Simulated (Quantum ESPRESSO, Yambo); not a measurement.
Two runs on LiBr (Fm-3m).

The structure is cubic, space group Fm-3m (No. 225). The conventional cell has a = 5.501 Å, b = 5.501 Å, c = 5.501 Å, α = 90.00°, β = 90.00°, γ = 90.00°. Li has 6 Br at 2.75 Å nearest. Nearest to Br lie 6 Li at 2.75 Å. Farther neighbours and most contacts between anions are not listed.

```
Li Br
1.0
     0.00000    2.75065    2.75065
     2.75065    0.00000    2.75065
     2.75065    2.75065    0.00000
Li Br
1 1
Direct
  0.00000 0.00000 0.00000
  0.50000 0.50000 0.50000
```

The cell and positions come from the Crystallography Open Database and are kept as given unless a step says otherwise.

The first (Yambo, G0W0 on PBE, norm-conserving files, 4×4×4 mesh, 142 bands, screening to 210.9 eV, Godby-Needs plasmon pole) moved the gap on the mesh from 4.94 eV to 7.88 eV.

Question: What gap does the second give (Yambo, evGW on PBE, norm-conserving files, 4×4×4 mesh, 142 bands, screening to 210.9 eV, Godby-Needs plasmon pole, carried to self-consistency)?

8.92 eV, that is +1.04 eV from the first. Updating W too weakens the screening and widens the gap further.

The 4×4×4 mesh is coarse for this cell, which bears on the long-range parts of exchange and screening.

The many-body steps are scalar-relativistic: spin-orbit coupling is not in them.

Measured cost of this study's runs, whether or not they are used above (PBE, LiBr, 2 atoms, cutoff 76 Ry), all on 4 MPI ranks of Arm Neoverse V1, shared host:

| program | run | k-mesh | bands | runs | wall time |
| --- | --- | --- | --- | --- | --- |
| Quantum ESPRESSO's pw.x | SCF | 6×6×6 | – | 1 | 5.2 s |
| Quantum ESPRESSO's pw.x | states at fixed density | 4×4×4 | 142 | 1 | 9 s |

Each time is that of one step. Some steps read the files of earlier runs, which need not all be listed here.

[Paths, hosts, dates, memory and timing lines, banners, echoed tables and standing remarks are left out of the program output.]

[Logs are printed without paths, hosts, clocks, repeated set-up lines and the standing remarks that a program may print on its own settings, such as how far it seeks lower states.]

[Runs of the session that timed out or met a known fault of the program may be left out.]

[Hosts, paths, dates, database ids (printed as entryN), source tags and the programs' standing remarks are cut or masked in the printed files.]

[This study's Quantum ESPRESSO runs used version 7.5.]
